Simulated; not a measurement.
**Al_Hf in HfO2 (P2_1/c), charge 0**

Wanted: the geometry of Al_Hf at charge 0 in HfO2 (P2_1/c), and the states that it brings. We take a cell of 96 host atoms with 1 Hf taken out and 1 Al put in.

Main program and level: unnamed code; plane-wave PAW DFT, r2SCAN; relaxation and single points of a defect supercell.

## 1. The structure

The cell holds 96 atoms: 31 Hf, 64 O and 1 Al. Its edges and angles: a = 10.229 Å, b = 10.363 Å, c = 10.593 Å, α = 90.0°, β = 99.5°, γ = 90.0°. It derives from HfO2 (space group P2_1/c). Nearest the centre at fractional (0.638, 0.521, 0.604): Al88 at 0.00 Å, O93 at 2.04 Å, O22 at 2.05 Å, O68 at 2.14 Å, O84 at 2.14 Å, O91 at 2.16 Å, O53 at 2.24 Å, O90 at 2.25 Å.

The host's dielectric constants go in as inputs: principal values (4.69, 5.07, 5.10) for the electrons alone, principal values (14.94, 18.84, 20.97) with the ions, from a response run on this crystal (DFPT, PBEsol) at that run's own cell.

The cell's shortest repeat is 10.2 Å.

The run is spin-polarised, with the moment locked to 1 μB.

## 2. Geometry, r2SCAN

Each atom starts 0.05 Å or so off its site in a random direction. Forces are taken at one point at (¼, ¼, ¼). The electron count is odd, so at least one spin is unpaired; this run locks the moment at 1 μB.

The input, q0_M1.relax/input.yaml:

```yaml
crystal:
  lattice:
    - [10.2294522, 0.0, 0.00878038]
    - [0.0, 10.36262891, 0.0]
    - [-1.75043947, 0.0, 10.44767384]
  atoms:
    - { symbol: Hf, position: [0.13808868, 0.22908634, 0.35413073] }
    - { symbol: Hf, position: [0.36191132, 0.47908634, 0.39586927] }
[... 2 atom lines left out ...]
    - { symbol: O, position: [0.22399851, 0.37118579, 0.48921099] }
[... 5 atom lines left out ...]
    - { symbol: O, position: [0.46502867, 0.33326225, 0.32786842] }
[... 2 atom lines left out ...]
    - { symbol: Hf, position: [0.36191132, 0.47908634, 0.89586927] }
    - { symbol: Hf, position: [0.36191132, 0.27091366, 0.64586927] }
[... 6 atom lines left out ...]
    - { symbol: O, position: [0.46502867, 0.41673775, 0.57786842] }
    - { symbol: O, position: [0.46502867, 0.33326225, 0.82786842] }
[... 6 atom lines left out ...]
    - { symbol: O, position: [0.27600149, 0.62118579, 0.26078901] }
[... 4 atom lines left out ...]
    - { symbol: O, position: [0.46502867, 0.83326225, 0.32786842] }
    - { symbol: O, position: [0.03497133, 0.58326225, 0.42213158] }
[... 2 atom lines left out ...]
    - { symbol: Hf, position: [0.36191132, 0.77091366, 0.64586927] }
[... 2 atom lines left out ...]
    - { symbol: O, position: [0.27600149, 0.62118579, 0.76078901] }
    - { symbol: O, position: [0.27600149, 0.62881421, 0.51078901] }
[... 1 atom line left out ...]
    - { symbol: O, position: [0.03497133, 0.66673775, 0.67213158] }
    - { symbol: O, position: [0.46502867, 0.91673775, 0.57786842] }
    - { symbol: O, position: [0.46502867, 0.83326225, 0.82786842] }
    - { symbol: O, position: [0.03497133, 0.58326225, 0.92213158] }
    - { symbol: Hf, position: [0.63808868, 0.22908634, 0.35413073] }
    - { symbol: Hf, position: [0.86191132, 0.47908634, 0.39586927] }
[... 2 atom lines left out ...]
    - { symbol: O, position: [0.72399851, 0.37118579, 0.48921099] }
[... 2 atom lines left out ...]
    - { symbol: O, position: [0.72399851, 0.37881421, 0.23921099] }
[... 4 atom lines left out ...]
    - { symbol: Hf, position: [0.63808868, 0.22908634, 0.85413073] }
    - { symbol: Hf, position: [0.86191132, 0.47908634, 0.89586927] }
    - { symbol: Hf, position: [0.86191132, 0.27091366, 0.64586927] }
[... 1 atom line left out ...]
    - { symbol: O, position: [0.72399851, 0.37118579, 0.98921099] }
    - { symbol: O, position: [0.77600149, 0.12118579, 0.76078901] }
    - { symbol: O, position: [0.77600149, 0.12881421, 0.51078901] }
    - { symbol: O, position: [0.72399851, 0.37881421, 0.73921099] }
    - { symbol: O, position: [0.53497133, 0.16673775, 0.67213158] }
    - { symbol: O, position: [0.96502867, 0.41673775, 0.57786842] }
    - { symbol: O, position: [0.96502867, 0.33326225, 0.82786842] }
[... 1 atom line left out ...]
    - { symbol: Hf, position: [0.63808868, 0.72908634, 0.35413073] }
[... 3 atom lines left out ...]
    - { symbol: O, position: [0.72399851, 0.87118579, 0.48921099] }
    - { symbol: O, position: [0.77600149, 0.62118579, 0.26078901] }
    - { symbol: O, position: [0.77600149, 0.62881421, 0.01078901] }
[... 1 atom line left out ...]
    - { symbol: O, position: [0.53497133, 0.66673775, 0.17213158] }
[... 2 atom lines left out ...]
    - { symbol: O, position: [0.53497133, 0.58326225, 0.42213158] }
    - { symbol: Hf, position: [0.63808868, 0.72908634, 0.85413073] }
[... 1 atom line left out ...]
    - { symbol: Hf, position: [0.86191132, 0.77091366, 0.64586927] }
    - { symbol: Al, position: [0.63808868, 0.52091366, 0.60413073] }
[... 1 atom line left out ...]
    - { symbol: O, position: [0.77600149, 0.62118579, 0.76078901] }
    - { symbol: O, position: [0.77600149, 0.62881421, 0.51078901] }
    - { symbol: O, position: [0.72399851, 0.87881421, 0.73921099] }
    - { symbol: O, position: [0.53497133, 0.66673775, 0.67213158] }
[... 2 atom lines left out ...]
    - { symbol: O, position: [0.53497133, 0.58326225, 0.92213158] }
  host:
    repeats: [2, 2, 2]
    atoms:
      - { symbol: Hf, position: [0.27617736, 0.45817268, 0.70826145] }
      - { symbol: Hf, position: [0.72382264, 0.95817268, 0.79173855] }
      # ... 10 more atoms of the perfect host
basis:
  ecutwfc: 500
  xc_grid: 2
hamiltonian:
  xc: r2scan
  pseudopotentials: { kind: paw, paw: { folder: soft_1 } }
kpoints:
  mp_grid: { grid: [1, 1, 1], shift: [0.25, 0.25, 0.25] }
magnetization:
  spin_polarized: true
  initial_magnetization: 1
  spin_locking: { lock_magnetization: hard }
scf:
  occupations: { method: fixed }
  max_iter: 80
output:
  forces: true
  charged_corrections:
    epsilon: [[5.04, 0.0, 0.14], [0.0, 5.07, 0.0], [0.14, 0.0, 4.75]]
    static_epsilon: [[20.65, 0.0, 1.35], [0.0, 18.84, 0.0], [1.35, 0.0, 15.26]]
    defect_position: [0.638089, 0.520914, 0.604131]
relax:
  f_tol: 0.02
  max_steps: 80
  random_displacement: { amplitude: 0.05, seed: 1173 }
checkpoint:
  write: "../q0_M1.relax.run"
  compress: false
  write_wavefunctions: true
  write_every: 100000
```

On the command line:

```
> dft run input.yaml --threads 5 --pin off --max-ram 37683MiB --backend cuda --events-out ev --progress --plain --runs-dir out
```

Numbers of over 12 decimals in the logs are rounded to 6 here.

Log:

```text
[... repeated set-up lines and file paths are left out, and long positions are rounded to six places ...]
Warning: This run holds its total moment fixed (magnetization.spin_locking.lock_magnetization: hard) and mixes its density by anderson or broyden (scf.mixing.algorithm, typed or taken by auto). [...]
Engine: dft, x86_64-unknown-linux-gnu
Pseudopotentials: kind: paw
Pseudopotential: Hf, paw, valence charge 26, recommended cutoff 500 eV (meta_gga), soft_1/Hf.paw
Pseudopotential: O, paw, valence charge 6, recommended cutoff 500 eV (meta_gga), soft_1/O.paw
Pseudopotential: Al, paw, valence charge 3, recommended cutoff 500 eV (meta_gga), soft_1/Al.paw
Functional definition: r2SCAN
  parameter k0 = 0.174
  parameter k1 = 0.065
  parameter a1 = 4.9479
  exchange = r2scan_x(k0 = k0, k1 = k1, a1 = a1)
  correlation = r2scan_c
device memory: the entry about to start is reckoned to put 11.3 GiB on a device that reports 78.6 GiB free
GPU FFT provider: cuFFT
GPU libraries: cuBLAS 13.8.2, cuFFT 12.4.0, cuSOLVER 12.3.4
Crystal: 96 atoms, lattice volume = 1107.655 Å³
Basis set: ecut = 500 eV, 28081 PW (Γ), exchange–correlation on 150×160×160 points (8 copies of the dense FFT grid, shifted against one another)
Bands: 717, of which v1, the nominal top of the filled ones, is band 597 counted from 1 (596 counted from 0)
Symmetry: 1 space group operations
k-points: 1
Non-local potential: Hf, projectors of the file, l = 0: 3, l = 1: 2, l = 2: 2, l = 3: 3
Non-local potential: O, projectors of the file, l = 0: 2, l = 1: 2, l = 2: 1
Non-local potential: Al, projectors of the file, l = 0: 2, l = 1: 2, l = 2: 1
PAW form: soft (Blöchl's): semilocal exchange-correlation on the pseudo side does not see the compensation charge
PAW frozen core: Hf, regenerated for the run's functional (the file was generated under x = pbe(κ = 0.804, μ = 0.219515), c = pbe(β = 0.066725))
PAW frozen core: O, regenerated for the run's functional (the file was generated under x = pbe(κ = 0.804, μ = 0.219515), c = pbe(β = 0.066725))
PAW frozen core: Al, regenerated for the run's functional (the file was generated under x = pbe(κ = 0.804, μ = 0.219515), c = pbe(β = 0.066725))
PAW one-centre angular grid: Hf, 974 points (default); XC on 224 Gauss nodes
PAW one-centre angular grid: O, 302 points (default); XC on 160 Gauss nodes
PAW one-centre angular grid: Al, 302 points (default); XC on 160 Gauss nodes
Initial density: superposition of atomic densities (chi_scale 0.1, normalization cell, long waves kept (reshape's long-wave potential 0.45 eV rms))
Starting moments: Σ|m| = 1 μB on 96 of 96 sites
Initial wavefunctions: pseudopotential atomic-orbital guess
GPU buffer pool allocated for 480000 grid points (all kernels)
GPU transforms: local potential: pruned to the plane-wave sphere, on 75×75×80; band sums: pruned to the plane-wave sphere, on 75×80×80
Functional: x = r2scan, c = r2scan; τ floored in thin density (d = 2e-4 eV/Å³)
SCF iter   1: F=—  HF=-524882.953391 eV  |F-HF|=—  |Δ(HF+E_count)|=         —  Δρ=4.88e-2 (↑4.53e-2 ↓4.88e-2)  dr2=9.41e1  dr2_τ=1.33e0  dr2_m=4.36e-1  M=1.000 μB ∫|m|=1.110 μB  β_m=1.20  ethr=3.10e-3  ⟨swp⟩=4.0  Hψ=3874  notcnv=0  defer=226
preconditioner: auto → Resta (q_TF=auto, 2.762 Å⁻¹)  ε∞=4.5  [insulator: Δε(μ)=0.461 eV  Ē_g=19.975 eV  n_scr=410 (ndim 8)  ℏωp=37.5 eV  f_vac=0.008  ε∞_Penn≈4.5]
spin=Collinear: Resta preconditioning applied to the charge; magnetization (m = ρ↑ − ρ↓) channel mixes plain (no charge-response kernel on spin).
SCF iter   2: F=—  HF=-524872.296785 eV  |F-HF|=—  |Δ(HF+E_count)|=    1.07e1  Δρ=3.14e-2 (↑3.14e-2 ↓3.14e-2)  dr2=4.13e1  dr2_τ=4.49e-1  dr2_m=6.19e-3  M=1.000 μB ∫|m|=1.183 μB  β_m=1.20  ethr=3.10e-3  ⟨swp⟩=2.5  Hψ=2460  notcnv=0  defer=226  κ⁻¹=1.0e0(r=1)
SCF iter   3: F=—  HF=-524868.325232 eV  |F-HF|=—  |Δ(HF+E_count)|=    3.97e0  Δρ=1.80e-2 (↑1.45e-2 ↓1.80e-2)  dr2=1.04e1  dr2_τ=1.85e-1  dr2_m=2.63e-1  M=1.000 μB ∫|m|=1.304 μB  β_m=1.20  ethr=3.10e-3  ⟨swp⟩=3.0  Hψ=2794  notcnv=0  defer=232  κ⁻¹=1.0e-1(r=2)
SCF iter   4: F=—  HF=-524867.386628 eV  |F-HF|=—  |Δ(HF+E_count)|=   9.39e-1  Δρ=1.22e-2 (↑8.74e-3 ↓1.22e-2)  dr2=5.07e0  dr2_τ=5.86e-2  dr2_m=2.52e-1  M=1.000 μB ∫|m|=1.445 μB  β_m=1.20  ethr=8.74e-4  ⟨swp⟩=2.0  Hψ=2116  notcnv=0  defer=237  κ⁻¹=8.7e-2(r=3)
SCF iter   5: F=—  HF=-524867.268498 eV  |F-HF|=—  |Δ(HF+E_count)|=   1.18e-1  Δρ=8.75e-3 (↑6.23e-3 ↓8.75e-3)  dr2=1.72e0  dr2_τ=4.54e-2  dr2_m=2.20e-1  M=1.000 μB ∫|m|=1.330 μB  β_m=1.20  ethr=4.25e-4  ⟨swp⟩=2.0  Hψ=2244  notcnv=0  defer=237  κ⁻¹=6.9e-2(r=4)
SCF iter   6: F=—  HF=-524867.489978 eV  |F-HF|=—  |Δ(HF+E_count)|=   2.21e-1  Δρ=6.90e-3 (↑3.78e-3 ↓6.90e-3)  dr2=1.00e0  dr2_τ=1.86e-2  dr2_m=7.87e-2  M=1.000 μB ∫|m|=1.330 μB  β_m=1.20  ethr=1.44e-4  ⟨swp⟩=2.5  Hψ=2113  notcnv=0  defer=237  κ⁻¹=6.6e-3(r=5)
SCF iter   7: F=—  HF=-524867.518546 eV  |F-HF|=—  |Δ(HF+E_count)|=   2.86e-2  Δρ=3.41e-3 (↑2.96e-3 ↓3.41e-3)  dr2=3.38e-1  dr2_τ=5.27e-3  dr2_m=9.74e-3  M=1.000 μB ∫|m|=1.281 μB  β_m=1.20  ethr=8.38e-5  ⟨swp⟩=2.0  Hψ=2287  notcnv=0  defer=237  κ⁻¹=2.6e-3(r=6)
SCF iter   8: F=—  HF=-524867.607876 eV  |F-HF|=—  |Δ(HF+E_count)|=   8.93e-2  Δρ=1.62e-3 (↑1.40e-3 ↓1.62e-3)  dr2=7.26e-2  dr2_τ=1.64e-3  dr2_m=1.96e-3  M=1.000 μB ∫|m|=1.283 μB  β_m=1.20  ethr=2.83e-5  ⟨swp⟩=3.0  Hψ=2407  notcnv=0  defer=237  κ⁻¹=9.4e-4(r=7)
SCF iter   9: F=—  HF=-524867.606276 eV  |F-HF|=—  |Δ(HF+E_count)|=   1.60e-3  Δρ=7.31e-4 (↑6.07e-4 ↓7.31e-4)  dr2=1.90e-2  dr2_τ=2.34e-4  dr2_m=5.11e-4  M=1.000 μB ∫|m|=1.281 μB  β_m=1.20  ethr=6.09e-6  ⟨swp⟩=2.5  Hψ=2060  notcnv=0  defer=237  κ⁻¹=2.7e-4(r=8)
SCF iter  10: F=—  HF=-524867.610983 eV  |F-HF|=—  |Δ(HF+E_count)|=   4.71e-3  Δρ=4.90e-4 (↑3.24e-4 ↓4.90e-4)  dr2=5.90e-3  dr2_τ=1.02e-4  dr2_m=3.62e-4  M=1.000 μB ∫|m|=1.277 μB  β_m=1.20  ethr=1.59e-6  ⟨swp⟩=2.0  Hψ=2042  notcnv=0  defer=237  κ⁻¹=1.2e-4(r=8)
SCF iter  11: F=—  HF=-524867.605752 eV  |F-HF|=—  |Δ(HF+E_count)|=   5.23e-3  Δρ=5.80e-4 (↑2.36e-4 ↓5.80e-4)  dr2=7.07e-3  dr2_τ=1.14e-4  dr2_m=7.06e-4  M=1.000 μB ∫|m|=1.276 μB  β_m=1.20  ethr=4.94e-7  ⟨swp⟩=2.0  Hψ=2513  notcnv=0  defer=235  κ⁻¹=9.9e-5(r=8)
SCF iter  12: F=—  HF=-524867.607908 eV  |F-HF|=—  |Δ(HF+E_count)|=   2.16e-3  Δρ=7.39e-4 (↑1.67e-4 ↓7.39e-4)  dr2=1.22e-2  dr2_τ=1.55e-4  dr2_m=1.35e-3  M=1.000 μB ∫|m|=1.277 μB  β_m=1.20  ethr=4.94e-7  ⟨swp⟩=2.0  Hψ=1683  notcnv=0  defer=237  κ⁻¹=9.6e-5(r=8)
[...]
SCF iter   3: F=—  HF=-524870.275154 eV  |F-HF|=—  |Δ(HF+E_count)|=   6.61e-3  Δρ=1.42e-4 (↑1.42e-4 ↓1.41e-4)  dr2=4.28e-4  dr2_τ=7.51e-6  dr2_m=7.24e-7  M=1.000 μB ∫|m|=1.202 μB  β_m=1.20  ethr=1.16e-7  ⟨swp⟩=2.0  Hψ=2330  notcnv=0  defer=232  κ⁻¹=4.7e-2(r=2)
SCF iter   4: F=—  HF=-524870.268350 eV  |F-HF|=—  |Δ(HF+E_count)|=   6.80e-3  Δρ=7.72e-5 (↑5.92e-5 ↓7.72e-5)  dr2=9.32e-5  dr2_τ=2.33e-6  dr2_m=6.53e-6  M=1.000 μB ∫|m|=1.202 μB  β_m=1.20  ethr=3.58e-8  ⟨swp⟩=2.0  Hψ=2397  notcnv=0  defer=235  κ⁻¹=5.8e-3(r=3)
SCF iter   5: F=—  HF=-524870.275057 eV  |F-HF|=—  |Δ(HF+E_count)|=   6.71e-3  Δρ=5.57e-5 (↑4.74e-5 ↓5.57e-5)  dr2=6.26e-5  dr2_τ=9.24e-7  dr2_m=1.07e-6  M=1.000 μB ∫|m|=1.202 μB  β_m=1.20  ethr=7.81e-9  ⟨swp⟩=2.0  Hψ=2116  notcnv=0  defer=231  κ⁻¹=1.0e-3(r=4)
SCF iter   6: F=—  HF=-524870.275064 eV  |F-HF|=—  |Δ(HF+E_count)|=   7.19e-6  Δρ=3.33e-5 (↑2.21e-5 ↓3.33e-5)  dr2=1.86e-5  dr2_τ=4.78e-7  dr2_m=1.76e-6  M=1.000 μB ∫|m|=1.202 μB  β_m=1.20  ethr=5.25e-9  ⟨swp⟩=2.0  Hψ=2119  notcnv=0  defer=231  κ⁻¹=2.0e-4(r=5)
SCF iter   7: F=—  HF=-524870.275066 eV  |F-HF|=—  |Δ(HF+E_count)|=   1.76e-6  Δρ=1.80e-5 (↑1.38e-5 ↓1.80e-5)  dr2=7.74e-6  dr2_τ=1.13e-7  dr2_m=2.80e-7  M=1.000 μB ∫|m|=1.202 μB  β_m=1.20  ethr=1.56e-9  ⟨swp⟩=2.0  Hψ=2117  notcnv=0  defer=231  κ⁻¹=1.6e-4(r=6)
SCF iter   8: F=—  HF=-524870.275066 eV  |F-HF|=—  |Δ(HF+E_count)|=   1.36e-7  Δρ=5.74e-6 (↑5.12e-6 ↓5.74e-6)  dr2=1.09e-6  dr2_τ=1.68e-8  dr2_m=2.80e-8  M=1.000 μB ∫|m|=1.202 μB  β_m=1.20  ethr=6.49e-10  ⟨swp⟩=2.0  Hψ=2396  notcnv=0  defer=231  κ⁻¹=5.8e-5(r=7)
SCF iter   9: F=—  HF=-524870.275066 eV  |F-HF|=—  |Δ(HF+E_count)|=   2.56e-9  Δρ=3.40e-6 (↑3.25e-6 ↓3.40e-6)  dr2=2.04e-7  dr2_τ=3.94e-9  dr2_m=3.42e-9  M=1.000 μB ∫|m|=1.202 μB  β_m=1.20  ethr=9.12e-11  ⟨swp⟩=2.0  Hψ=2395  notcnv=0  defer=231  κ⁻¹=1.1e-5(r=8)
SCF iter  10: F=—  HF=-524870.275066 eV  |F-HF|=—  |Δ(HF+E_count)|=   9.85e-8  Δρ=2.57e-6 (↑2.55e-6 ↓2.57e-6)  dr2=1.04e-7  dr2_τ=1.83e-9  dr2_m=2.50e-10  M=1.000 μB ∫|m|=1.202 μB  β_m=1.20  ethr=8.38e-12  ⟨swp⟩=3.0  Hψ=3828  notcnv=0  κ⁻¹=2.6e-5(r=8)
SCF iter  11: F=-524870.275066 eV  HF=-524870.275066 eV  |F-HF|=1.98e-9  |Δ(HF+E_count)|=   7.85e-8  Δρ=7.85e-7 (↑7.85e-7 ↓7.85e-7)  dr2=1.38e-8  dr2_τ=2.56e-10  dr2_m=3.78e-10  M=1.000 μB ∫|m|=1.202 μB  ethr=8.38e-12  ⟨swp⟩=4.0  Hψ=3882  notcnv=0
SCF 14 converged in 11 iterations: F = -524870.275066 eV  dr2 = 1.38e-8
relax step  14: F+E_penalty+E_count = -524870.27506583 eV  Δ(F+E_penalty+E_count) = -3.821e-4 eV  max|allowed force component| = 9.406e-3 eV/Å  Δτ_max = 0.0031 Å  (11 SCF iters, accepted)
NSCF: frozen V_eff on 1 k-points
the band table was solved once a step of the walk had ended and its energy, with any forces and stress, was formed, with the checks that follow a solve (6100 applications of the Hamiltonian). They found nothing against the state; [...]
iter 1 solved again at ethr=1.17e-12 eV; its pass at ethr=3.10e-3 eV (dr2=1.40e-8 eV) is discarded
SCF iter   1: F=—  HF=-524870.275066 eV  |F-HF|=—  |Δ(HF+E_count)|=         —  Δρ=7.85e-7 (↑7.84e-7 ↓7.85e-7)  dr2=1.38e-8  dr2_τ=2.56e-10  dr2_m=3.75e-10  M=1.000 μB ∫|m|=1.202 μB  β_m=1.20  ethr=1.17e-12  ⟨swp⟩=2.0  Hψ=5173  notcnv=0
SCF iter   2: F=-524870.275066 eV  HF=-524870.275066 eV  |F-HF|=1.51e-9  |Δ(HF+E_count)|=   2.33e-9  Δρ=5.53e-7 (↑5.36e-7 ↓5.53e-7)  dr2=8.12e-9  dr2_τ=8.84e-11  dr2_m=1.47e-11  M=1.000 μB ∫|m|=1.202 μB  ethr=1.16e-12  ⟨swp⟩=3.0  Hψ=2689  notcnv=0
SCF 15 converged in 2 iterations: F = -524870.275066 eV  dr2 = 8.12e-9
NSCF: frozen V_eff on 1 k-points
the band table was solved once a step of the walk had ended and its energy, with any forces and stress, was formed, with the checks that follow a solve (4404 applications of the Hamiltonian). They found nothing against the state; [...]
SCF converged after 2 iterations
Stability not checked: this state was not tested for a lower state beside it, because the mixer in use, unlike msr1, does not test its closes by its own steps (another_mixer; see scf.mixing.algorithm and scf.lower_state_search)
Magnetization: 1.0000 μB (597.0000 up, 596.0000 down)
Absolute magnetization: 1.2044 μB (∫|ρ↑−ρ↓|, with the PAW one-centre terms)
Spin contamination: 0.0071 ħ² per cell (⟨S²⟩ above its minimum at these occupations)
Per-site moments (μB) at R_I (Å): [(4.180059216179836e-6, 0.840609), (-0.00147647, 0.842201), (-0.000182866, 0.843026), [... 93 left out ...]
Free energy (F): -524870.275066 eV
Harris-Foulkes:  -524870.275066 eV  (|F-HF|=1.51e-9)
Internal energy: -524870.275066 eV  (E = F + TS)
E sigma→0 (E₀):  -524870.275066 eV
Fermi energy:    12.256484 (↑ 12.253696, ↓ 12.256484) eV
--- Per-component energies (eV) ---
  E_band       = -2434.007999
  E_kinetic    = 23471.561125
  E_local      = -233741.769202  (includes V_loc(G=0)·N_el)
  E_nonlocal   = 5218.347730
  E_hartree    = 111032.190475
  E_xc         = -12412.367824
  E_vxc        = -15294.914639  (∫ρ·V_xc dr)
  E_paw        = -250451.937387  (= ΣΔE_a)
  E_vpaw       = -5000.091623  (= ΣTr[D̂ρ^β])
  E_aug_tail   = 0.019860  (compensation charges beyond the density's cutoff)
  E_vtau       = 848.457028  (kinetic-family band-sum trace: ∫τ·v_τ [+ j·A + Jᵃ·Aᵃ] dr)
  E_ewald      = -167994.183680
  E_core_change = 7.863838  (= ΣΔE_core)
  E_smearing   = -0.000000  (= −TS)
  E_closure    = -0.000000  (closes the sum)
  Σ components = -524870.275066   (vs F -524870.275066, Δ=0.00e0)
--- Forces (eV/Å), atoms counted from 1 ---
  atom   1  Hf    -0.00117068     0.00015023    -0.00482100
  atom   2  Hf    -0.00676466    -0.00331062     0.00059044
  [... 19 atoms left out ...]
  atom  22  O      0.00007758    -0.00169144    -0.00208186
  [... 30 atoms left out ...]
  atom  53  O      0.00334962     0.00560294     0.00611987
  [... 14 atoms left out ...]
  atom  68  O      0.00142084     0.00491231    -0.00396569
  [... 15 atoms left out ...]
  atom  84  O     -0.00133816    -0.00075741    -0.00091409
  atom  85  Hf    -0.00173571     0.00826760     0.00483486
  [... 2 atoms left out ...]
  atom  88  Al    -0.00770385    -0.00344193     0.00097689
  [... 1 atom left out ...]
  atom  90  O      0.00568826    -0.00450374    -0.00222615
  atom  91  O      0.00686018    -0.00371042     0.00184678
  [... 1 atom left out ...]
  atom  93  O     -0.00026287     0.00536053     0.00294185
  [... 3 atoms left out ...]
  max |Σ_I F_I| component: 8.70e-4 eV/Å
--- Band table (eV) ---
  k-point 0 ↑: bands = ["-49.8718", "-49.7344", "-49.7203", "-49.7047", [... 709 left out ...] "21.5526", "21.5859", "21.6545", "21.7273"]
  k-point 0 ↓: bands = ["-49.8776", "-49.7348", "-49.7206", "-49.7051", [... 709 left out ...] "21.5554", "21.5915", "21.6611", "21.7335"]
--- Relaxed structure (14 steps of the walk, 12 accepted, 0 SCFs on fresh bases) ---
  F+E_penalty+E_count = -524870.27506583 eV   max|allowed force component| = 9.406e-3 eV/Å
  atoms:
    - { symbol: Hf, position: [0.137268, 0.229084, 0.353918] }
    - { symbol: Hf, position: [0.361332, 0.478405, 0.395075] }
    [... 19 atoms left out ...]
    - { symbol: O, position: [0.469798, 0.415479, 0.576319] }
    [... 30 atoms left out ...]
    - { symbol: O, position: [0.717463, 0.371652, 0.488020] }
    [... 14 atoms left out ...]
    - { symbol: O, position: [0.721903, 0.396881, 0.729288] }
    [... 15 atoms left out ...]
    - { symbol: O, position: [0.534820, 0.579789, 0.425864] }
    - { symbol: Hf, position: [0.644142, 0.728388, 0.858530] }
    [... 2 atoms left out ...]
    - { symbol: Al, position: [0.629077, 0.501774, 0.580527] }
    [... 1 atom left out ...]
    - { symbol: O, position: [0.792161, 0.640515, 0.780622] }
    - { symbol: O, position: [0.767131, 0.618495, 0.523208] }
    [... 1 atom left out ...]
    - { symbol: O, position: [0.543955, 0.645812, 0.669822] }
    [... 3 atoms left out ...]
```

Elapsed: 43 s, on 1 × NVIDIA H100 80GB HBM3 with 5 threads of AMD EPYC 7R13 (Zen 3), shared host; peak memory 4.2 GiB.

(Part 1 of 2 ends here.)

[Logs are printed without paths, hosts, clocks, repeated set-up lines and the standing remarks that a program may print on its own settings, such as how far it seeks lower states.]

[Hosts, paths, dates, database ids (printed as entryN), source tags and the programs' standing remarks are cut or masked in the printed files.]

[A defect's name tells the site on which it was built; relaxed atoms can leave that site.]

[For some hosts the program warned that the k-mesh of the response run may be too coarse for force constants and the static dielectric constant; such warnings are not shown here.]
